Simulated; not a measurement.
## BaTiO3 (R3m): a band-gap study from LDA to G0W0 at the band limit

The study climbs from cheap functionals to G0W0 on BaTiO3 (R3m) and then asks what each convergence step is worth.

Program: an electronic-structure code. Level of theory: density functionals, hybrids, G0W0, plane waves, PAW. Results are calculated unless marked as measured.

In doubt: the elements are of a kind flagged for part-filled d or f shells, though by formal charges that shell is empty here, so the flag may not apply.

### Step 1. Starting point

Symmetry: R3m, No. 160, trigonal system. Conventional cell: a = 5.655 Å, b = 5.655 Å, c = 6.955 Å, α = 90.00°, β = 90.00°, γ = 120.00°. Nearest to Ba lie 12 O at 2.79 to 2.89 Å. Ti has 6 O at 1.87 to 2.14 Å nearest. Nearest to O lie 2 Ti at 1.87 to 2.14 Å and 4 Ba at 2.79 to 2.89 Å. Farther neighbours and most contacts between anions are not listed.

The cell and positions come from the Crystallography Open Database and are kept as given unless a step says otherwise. Spin-orbit coupling is left out unless a step names it.

### Step 2. LDA bands

The cheap functional maps the bands first; the places of the edges decide which points the dearer methods must see.

This step: DFT, LDA, plane waves, PAW; PAW set soft_1.

input.yaml

```yaml
crystal:
  lattice:
    - [2.8273666084, 1.6323808724, 2.3183934932]
    - [-2.8273666084, 1.6323808724, 2.3183934932]
    - [0.0, -3.2647617449, 2.3183934932]
  atoms:
    - { symbol: Ba, position: [0.0, 0.0, 0.0] }
    - { symbol: Ti, position: [0.4845, 0.4845, 0.4845] }
    - { symbol: O, position: [0.5086, 0.5086, 0.0175] }
    - { symbol: O, position: [0.0175, 0.5086, 0.5086] }
    - { symbol: O, position: [0.5086, 0.0175, 0.5086] }
kpoints:
  mp_grid: { grid: [6, 6, 6] }
  band_path:
    path:
      - [[0.0, 0.0, 0.0], [0.5, 0.5, 0.5], [0.50282879, 0.49717121, 0.5]]
      - [[0.5, -0.49717121, 0.49717121], [0.5, 0.0, 0.0], [0.0, 0.0, 0.0], [0.49858561, -0.49858561, 0.0]]
      - [[0.50141439, 0.0, 0.49858561], [0.5, 0.0, 0.5], [0.0, 0.0, 0.0]]
    npoints: 10
hamiltonian:
  xc: lda
  pseudopotentials: { kind: paw, paw: { folder: soft_1 }, xc_functional: pbe }
scf:
  occupations: { method: fermi_dirac, width: 0.02 }
  n_extra_bands: 5
output:
  eigenvalues: true
  write_density: true
  write_potential: true
  elf: true
  volumetric_format: npy
```

Launch:

```
dft run input.yaml --threads 4 --pin off --max-ram 138240MiB --backend cuda --events-out ev --progress --plain --runs-dir out --devices 1 --max-vram 26GiB
```

Numbers of over 12 decimals in the logs are rounded to 6 here.

The program printed:

```text
scf.n_extra_bands = 5 over 20 filled bands (N_el = 40.0): the run solves 25 bands
GPUs: using 1 of 1 available (devices: 1).
Engine: dft, x86_64-unknown-linux-gnu
Pseudopotentials: kind: paw
Pseudopotential: Ba, paw, valence charge 10, recommended cutoff 420 eV (normal), soft_1/Ba.paw
Pseudopotential: Ti, paw, valence charge 12, recommended cutoff 420 eV (normal), soft_1/Ti.paw
Pseudopotential: O, paw, valence charge 6, recommended cutoff 420 eV (normal), soft_1/O.paw
Functional definition: SPW92
  exchange = slater_x
  correlation = pw_c
device memory: the entry about to start is reckoned to put 1.1 GiB on a device that reports 32.4 GiB free (of which the cap on the GPU budget leaves the run 26.0 GiB)
GPU FFT provider: cuFFT
GPU libraries: cuBLAS 13.8.2, cuFFT 12.4.0, cuSOLVER 12.3.4
Crystal: 5 atoms, lattice volume = 64.201 Å³
Basis set: ecut = 420 eV, 1237 PW (Γ)
Bands: 25, of which v1, the nominal top of the filled ones, is band 20 counted from 1 (19 counted from 0)
Symmetry: 6 space group operations
Space group: R3m (ITA 160), of the structure as read, at distance tolerance 4.0e-5 Å
k-points: 32 of 216 (time reversal used)
Non-local potential: Ba, projectors of the file, l = 0: 3, l = 1: 2, l = 2: 2, l = 3: 2
Non-local potential: Ti, projectors of the file, l = 0: 3, l = 1: 2, l = 2: 3, l = 3: 1
Non-local potential: O, projectors of the file, l = 0: 2, l = 1: 2, l = 2: 1
PAW form: soft (Blöchl's): semilocal exchange-correlation on the pseudo side does not see the compensation charge
PAW frozen core: Ba, regenerated for the run's functional, and the local potential with it (the file was generated under x = pbe(κ = 0.804, μ = 0.219515), c = pbe(β = 0.066725))
PAW frozen core: Ti, regenerated for the run's functional, and the local potential with it (the file was generated under x = pbe(κ = 0.804, μ = 0.219515), c = pbe(β = 0.066725))
PAW frozen core: O, regenerated for the run's functional, and the local potential with it (the file was generated under x = pbe(κ = 0.804, μ = 0.219515), c = pbe(β = 0.066725))
PAW one-centre angular grid: Ba, 194 points (default); XC on 64 Gauss nodes
PAW one-centre angular grid: Ti, 590 points (default); XC on 64 Gauss nodes
PAW one-centre angular grid: O, 110 points (default); XC on 64 Gauss nodes
Initial density: superposition of atomic densities (chi_scale 0.1, normalization cell, long waves kept (reshape's long-wave potential 0.00 eV rms))
Initial wavefunctions: pseudopotential atomic-orbital guess
GPU buffer pool allocated for 19683 grid points (all kernels)
GPU transforms: local potential and band sums: pruned to the plane-wave sphere, on 27×27×27
Functional: x = slater, c = lda
SCF iter   1: F=—  HF=-9905.100297 eV  |F-HF|=—  |Δ(HF+E_count)|=         —  Δρ=5.59e-2  dr2=1.95e0  ethr=3.10e-3  ⟨swp⟩=8.9  Hψ=4232  notcnv=0
preconditioner: auto → Resta (q_TF=auto, 2.521 Å⁻¹)  ε∞=5.9  [insulator: Δε(μ)=2.556 eV  Ē_g=11.514 eV  σ=0.020 eV  W_gap=1.00  n_scr=18 (ndim 8)  ℏωp=25.4 eV  f_vac=0.000  D(μ)=0.00/eV (n_scr^D=0)  ε∞_Penn≈5.9]
SCF iter   2: F=—  HF=-9904.716576 eV  |F-HF|=—  |Δ(HF+E_count)|=   3.84e-1  Δρ=2.48e-2  dr2=5.72e-1  ethr=3.10e-3  ⟨swp⟩=2.2  Hψ=1452  notcnv=0  defer=32
SCF iter   3: F=—  HF=-9904.604829 eV  |F-HF|=—  |Δ(HF+E_count)|=   1.12e-1  Δρ=7.75e-3  dr2=6.29e-2  ethr=1.43e-3  ⟨swp⟩=2.3  Hψ=2359  notcnv=0  defer=32
SCF iter   4: F=—  HF=-9904.586239 eV  |F-HF|=—  |Δ(HF+E_count)|=   1.86e-2  Δρ=1.65e-3  dr2=1.48e-3  ethr=1.57e-4  ⟨swp⟩=2.3  Hψ=1419  notcnv=0  defer=32
SCF iter   5: F=—  HF=-9904.586107 eV  |F-HF|=—  |Δ(HF+E_count)|=   1.31e-4  Δρ=2.69e-4  dr2=3.92e-5  ethr=3.70e-6  ⟨swp⟩=2.2  Hψ=1283  notcnv=0  defer=32
SCF iter   6: F=—  HF=-9904.586312 eV  |F-HF|=—  |Δ(HF+E_count)|=   2.05e-4  Δρ=3.86e-5  dr2=9.42e-7  ethr=9.79e-8  ⟨swp⟩=2.5  Hψ=1246  notcnv=0  defer=32
SCF iter   7: F=-9904.586312 eV  HF=-9904.586312 eV  |F-HF|=2.11e-8  |Δ(HF+E_count)|=   8.76e-8  Δρ=9.12e-6  dr2=4.10e-8  ethr=2.50e-10  ⟨swp⟩=9.0  Hψ=3039  notcnv=0
SCF 1 converged in 7 iterations: F = -9904.586312 eV  dr2 = 4.10e-8
[...]
device memory: the entry about to start is reckoned to put 1.9 GiB on a device that reports 32.3 GiB free (of which the cap on the GPU budget leaves the run 26.0 GiB)
NSCF: frozen V_eff on 73 k-points, pencils in batches of 32, up to order 112
SCF converged after 7 iterations
Free energy (F): -9904.586312 eV
Harris-Foulkes:  -9904.586312 eV  (|F-HF|=2.11e-8)
Internal energy: -9904.586312 eV  (E = F + TS)
E sigma→0 (E₀):  -9904.586312 eV
Fermi energy:    11.002667 eV
--- Per-component energies (eV) ---
  E_band       = -151.075145
  E_kinetic    = 942.925149
  E_local      = -2203.245248  (includes V_loc(G=0)·N_el)
  E_nonlocal   = 320.899654
  E_hartree    = 842.712903
  E_xc         = -526.080420
  E_vxc        = -549.310967  (∫ρ·V_xc dr)
  E_paw        = -6473.486143  (= ΣΔE_a)
  E_vpaw       = -347.779282  (= ΣTr[D̂ρ^β])
  E_aug_tail   = 0.002241  (compensation charges beyond the density's cutoff)
  E_ewald      = -2809.213684
  E_core_change = 0.899235  (= ΣΔE_core)
  E_smearing   = -0.000000  (= −TS)
  E_closure    = -0.000000  (closes the sum)
  Σ components = -9904.586312   (vs F -9904.586312, Δ=0.00e0)
--- Band table (eV; the first three rows and the last of 32) ---
  k-point 0: bands = [... 16 lower, 8.7190, 9.3231, 9.4668, 9.4668, 12.1728, 12.1728, 12.3278, 14.3950, ... 1 higher]
  k-point 1: bands = [... 16 lower, 8.5493, 8.9132, 9.3463, 9.3605, 12.2229, 12.5573, 12.5836, 14.3913, ... 1 higher]
  k-point 2: bands = [... 16 lower, 8.2470, 8.3615, 9.0310, 9.1280, 12.2966, 13.2442, 13.3394, 14.3767, ... 1 higher]
  k-point 31: bands = [... 16 lower, 7.5312, 9.8033, 9.8033, 9.8179, 14.1730, 14.3221, 14.3221, 16.4735, ... 1 higher]
```

It took 7.4 s on 1 × NVIDIA H100 80GB HBM3 (shared by 3 runs) with 4 threads of AMD EPYC 7R13 (Zen 3), shared host; peak memory 0.91 GiB.

In the SCF lines HF is the Harris–Foulkes energy and dr2 the Hartree energy of the density residual, in eV; the loop may stop once dr2 is under the threshold and the program's other checks hold. Hψ counts applications of the Hamiltonian.

This step gave:

- filled bands: 20
- gap: 2.355 eV
- valence top at: T
- conduction bottom at: Γ
- least direct gap: 2.686 eV

The gap is indirect, with the least direct gap 0.33 eV higher.

Electronic bands along the path, in eV, zero at the top of the highest nominally filled band:

```
     point  band 17  band 18  band 19  band 20  band 21  band 22  band 23  band 24
         Γ    -1.10    -0.49    -0.35    -0.35     2.35     2.35     2.51     4.58
   halfway    -2.32    -0.72    -0.72    -0.58     3.52     3.53     3.53     6.31
         T    -2.29    -0.01    -0.01     0.00     4.36     4.50     4.50     6.66
   halfway    -2.29    -0.01    -0.01     0.00     4.36     4.50     4.50     6.66
        H2    -2.29    -0.01    -0.01     0.00     4.35     4.50     4.50     6.66
jump to H0    -2.29    -0.01    -0.01     0.00     4.35     4.50     4.50     6.66
   halfway    -2.10    -0.82    -0.57    -0.51     3.52     3.97     4.09     6.24
         L    -1.68    -1.62    -0.93    -0.79     2.51     3.80     3.89     4.54
   halfway    -1.43    -1.21    -0.63    -0.58     2.44     3.07     3.15     4.57
         Γ    -1.10    -0.49    -0.35    -0.35     2.35     2.35     2.51     4.58
   halfway    -1.60    -1.07    -0.86    -0.45     2.98     3.22     3.41     5.03
        S0    -1.60    -0.85    -0.81    -0.05     3.88     3.88     4.22     5.13
jump to S2    -1.60    -0.85    -0.81    -0.05     3.88     3.88     4.22     5.13
   halfway    -1.60    -0.85    -0.81    -0.05     3.88     3.88     4.22     5.13
         F    -1.60    -0.85    -0.81    -0.05     3.88     3.88     4.22     5.13
   halfway    -1.63    -0.99    -0.89    -0.47     3.06     3.20     3.41     5.04
         Γ    -1.10    -0.49    -0.35    -0.35     2.35     2.35     2.51     4.58
```

Electrostatic potential energy in the ac plane of the conventional cell at fractional y = 0.000, with atoms of Ba and Ti and O within 0.2 Å of it. With pseudopotentials it is smooth inside the atoms' cores, unlike the true potential.

Ten even steps from '0' (-40 eV) to '9' (15 eV), each cell a mean:
```
0037997325998610
1268999879999741
5789999999999876
8999999999999998
9999999999999999
9999999999999999
8899999999999998
4589999999999874
1258999999999731
1148999999999621
1258999999999731
3579999999999864
7899999999999998
9999999999999999
9999999999999999
7899999999999988
3579999889999864
0158997325999620
0037995103898500
```
Columns run along a (5.7 Å; values clipped at the 3rd and 97th percentile), rows up along c (7.0 Å), edges of the conventional cell, whose origin can differ from the input's. Atoms in or near the plane, at fractional coordinates: Ba at (0.00, 0.00), Ti at (0.00, 0.48), O at (0.50, 0.01).

Valence density in the ac plane of the conventional cell at fractional y = 0.000, with atoms of Ba and Ti and O within 0.2 Å of it. It is the smooth field of the valence electrons, not physical close to the nuclei.

Ten steps, logarithmic in the rise over the least value, from '0' (0 e/Å³) to '9' (11 e/Å³), each cell a mean:
```
4553125786312454
5542113454211345
4321001221100134
2111111000111111
0112221001122210
0123332111233210
1123321101233221
5422221000122235
8742110000011268
9852110000011379
9743211000122368
6433321001233345
2233431101234322
1123321001123211
1111111000111111
3210001221100123
5431013443211245
5542125776311355
3553136897422454
```
Columns run along a (5.7 Å), rows up along c (7.0 Å), edges of the conventional cell, whose origin can differ from the input's. Atoms in or near the plane, at fractional coordinates: Ba at (0.00, 0.00), Ti at (0.00, 0.48), O at (0.50, 0.01).

### Step 3. LDA+SOC

The many-body steps leave out spin-orbit coupling, so its effect is taken from a two-component run, with twice the bands.

This step: DFT, LDA with spin-orbit coupling, plane waves, PAW; PAW set soft_1.

input.yaml

```yaml
crystal:
  lattice:
    - [2.8273666084, 1.6323808724, 2.3183934932]
    - [-2.8273666084, 1.6323808724, 2.3183934932]
    - [0.0, -3.2647617449, 2.3183934932]
  atoms:
    - { symbol: Ba, position: [0.0, 0.0, 0.0] }
    - { symbol: Ti, position: [0.4845, 0.4845, 0.4845] }
    - { symbol: O, position: [0.5086, 0.5086, 0.0175] }
    - { symbol: O, position: [0.0175, 0.5086, 0.5086] }
    - { symbol: O, position: [0.5086, 0.0175, 0.5086] }
kpoints:
  mp_grid: { grid: [6, 6, 6] }
  band_path:
    path:
      - [0.0, 0.0, 0.0]
      - [0.5, 0.5, 0.5]
      - [0.50282879, 0.49717121, 0.5]
      - [0.5, -0.49717121, 0.49717121]
      - [0.5, 0.0, 0.0]
      - [0.49858561, -0.49858561, 0.0]
      - [0.50141439, 0.0, 0.49858561]
      - [0.049858561, -0.049858561, 0.0]
    npoints: 1
hamiltonian:
  xc: lda
  pseudopotentials: { kind: paw_fr, paw: { folder: soft_1 }, xc_functional: pbe }
scf:
  occupations: { method: fixed }
  n_extra_bands: 10
magnetization:
  noncollinear: true
  spin_orbit: true
output:
  eigenvalues: true
```

The program printed:

```text
[...]
GPUs: using 1 of 1 available (devices: 1).
[...]
non-collinear run that drives no moment, with spin-orbit: no starting moment large enough to seed its density (crystal.atoms[].spin), no starting occupations that ask for one, no magnetisation constraint and no magnetic field, so the semilocal B_xc is pinned to zero
[...]
GPU FFT provider: cuFFT
[...]
k-point 0: bands = [... 36 lower, 9.4534, 9.4534, 9.5138, 9.5138, 12.1643, 12.1643, 12.1756, 12.1756, ... 6 higher]
  k-point 1: bands = [... 36 lower, 9.2852, 9.3468, 9.3924, 9.3977, 12.2159, 12.2252, 12.5469, 12.5557, ... 6 higher]
  k-point 2: bands = [... 36 lower, 9.0144, 9.0340, 9.1305, 9.1350, 12.2932, 12.2959, 13.2366, 13.2451, ... 6 higher]
  k-point 31: bands = [... 36 lower, 9.8067, 9.8067, 9.8188, 9.8188, 14.1710, 14.1710, 14.3178, 14.3178, ... 6 higher]
[key lines of the parts left out:]
SCF converged after 8 iterations
Magnetization: |M| = 0.0000 μB,  M = (+0.0000, +0.0000, +0.0000) μB
Free energy (F): -9909.245262 eV
Fermi energy:    9.818828 eV
```

Run time: 9.1 s. Hardware: 1 × NVIDIA H100 80GB HBM3 (shared by 3 runs) with 4 threads; peak memory 0.95 GiB.

Numbers from this step:

```yaml
gap: 2.345 eV
valence_top_at: H_2
conduction_bottom_at: Γ
least_direct_gap: 2.633 eV
```

The gap stands −0.01 eV against LDA.

### Step 4. HSE06

HSE06 mixes in a quarter of exact exchange at short range. Exchange couples all pairs of k points, which makes a full band path dear, so levels are read on the mesh and at chosen points.

This step: DFT, HSE06, plane waves, PAW; PAW set soft_1.

Edit input.yaml of step 3 so:

```diff
@@ -12,3 +12,3 @@
 kpoints:
-  mp_grid: { grid: [6, 6, 6] }
+  mp_grid: { grid: [4, 4, 4] }
   band_path:
@@ -25,10 +25,7 @@
 hamiltonian:
-  xc: lda
-  pseudopotentials: { kind: paw_fr, paw: { folder: soft_1 }, xc_functional: pbe }
+  xc: hse06
+  pseudopotentials: { kind: paw, paw: { folder: soft_1 } }
 scf:
   occupations: { method: fixed }
-  n_extra_bands: 10
-magnetization:
-  noncollinear: true
-  spin_orbit: true
+  n_extra_bands: 5
 output:
```

The program printed:

```text
[...]
GPUs: using 1 of 1 available (devices: 1).
[...]
davidson cushion auto → on  (no smearing: the cushion is to keep the highest requested band from converging to the state above it; pin scf.eigensolver.cushion to override)
[...]
GPU FFT provider: cuFFT
GPU libraries: cuBLAS 13.8.2, cuFFT 12.4.0, cuSOLVER 12.3.4
Crystal: 5 atoms, lattice volume = 64.201 Å³
Basis set: ecut = 420 eV, 1237 PW (Γ)
[...]
Fermi energy:    9.171231 eV
[...]
--- Band table (eV; the first three rows and the last of 13) ---
  k-point 0: bands = [... 16 lower, 8.0053, 8.7041, 8.8117, 8.8117, 13.0610, 13.0610, 13.2022, 15.1706, ... 1 higher]
  k-point 1: bands = [... 16 lower, 7.6932, 7.9023, 8.5391, 8.5487, 13.1544, 13.8114, 13.9056, 15.1656, ... 1 higher]
  k-point 2: bands = [... 16 lower, 7.4467, 7.4833, 8.1959, 8.3068, 13.2353, 14.6286, 14.7342, 15.1323, ... 1 higher]
  k-point 12: bands = [... 16 lower, 6.7644, 9.1579, 9.1579, 9.1712, 15.2707, 15.4399, 15.4399, 17.4813, ... 1 higher]
[key lines of the parts left out:]
Free energy (F): -10163.664796 eV
```

The job ended after 19 s (1 × NVIDIA H100 80GB HBM3 (shared by 3 runs) with 4 threads; peak memory 1.2 GiB).

This step gave:

* gap: 3.890 eV
* valence top at: T
* conduction bottom at: Γ
* least direct gap: 4.214 eV

The gap stands +1.53 eV against LDA.

### Step 5. HSE06+SOC

This step: DFT, HSE06 with spin-orbit coupling, plane waves, PAW; PAW set soft_1.

Edit input.yaml of step 4 so:

```diff
@@ -26,6 +26,9 @@
   xc: hse06
-  pseudopotentials: { kind: paw, paw: { folder: soft_1 } }
+  pseudopotentials: { kind: paw_fr, paw: { folder: soft_1 } }
 scf:
   occupations: { method: fixed }
-  n_extra_bands: 5
+  n_extra_bands: 10
+magnetization:
+  noncollinear: true
+  spin_orbit: true
 output:
```

The program printed:

```text
[...]
GPUs: using 1 of 1 available (devices: 1).
[...]
GPU FFT provider: cuFFT
GPU libraries: cuBLAS 13.8.2, cuFFT 12.4.0, cuSOLVER 12.3.4
Crystal: 5 atoms, lattice volume = 64.201 Å³
Basis set: ecut = 420 eV, 1237 PW (Γ)
Bands: 50, of which v1, the nominal top of the filled ones, is band 40 counted from 1 (39 counted from 0)
Symmetry: 6 space group operations + 6 with time reversal
[...]
--- Band table (eV; the first three rows and the last of 13) ---
  k-point 0: bands = [... 36 lower, 8.8111, 8.8111, 8.8659, 8.8659, 13.0511, 13.0511, 13.0651, 13.0651, ... 6 higher]
  k-point 1: bands = [... 36 lower, 8.4837, 8.5311, 8.5807, 8.5854, 13.1494, 13.1553, 13.8026, 13.8137, ... 6 higher]
  k-point 2: bands = [... 36 lower, 8.1907, 8.1907, 8.3082, 8.3082, 13.2333, 13.2333, 14.6250, 14.6250, ... 6 higher]
  k-point 12: bands = [... 36 lower, 9.1626, 9.1626, 9.1737, 9.1737, 15.2687, 15.2687, 15.4335, 15.4335, ... 6 higher]
[key lines of the parts left out:]
Magnetization: |M| = 0.0000 μB,  M = (+0.0000, +0.0000, +0.0000) μB
Free energy (F): -10161.925938 eV
Fermi energy:    9.173663 eV
```

The job ended after 61 s (1 × NVIDIA H100 80GB HBM3 (shared by 3 runs) with 4 threads; peak memory 1.8 GiB).

This step gave:

- gap: 3.877 eV
- valence top at: H_2
- conduction bottom at: Γ
- least direct gap: 4.153 eV

The gap stands −0.01 eV against HSE06.

[end of part 1 of 3]

[Paths, hosts, dates, memory and timing lines, banners, echoed tables and standing remarks are left out of the program output.]

[Logs are printed without paths, hosts, clocks, repeated set-up lines and the standing remarks that a program may print on its own settings, such as how far it seeks lower states.]

[Runs of the session that timed out or met a known fault of the program may be left out.]

[Cells called generated may have been cut or substituted from an entry of the Crystallography Open Database or the Materials Project.]

[Hosts, paths, dates, database ids (printed as entryN), source tags and the programs' standing remarks are cut or masked in the printed files.]
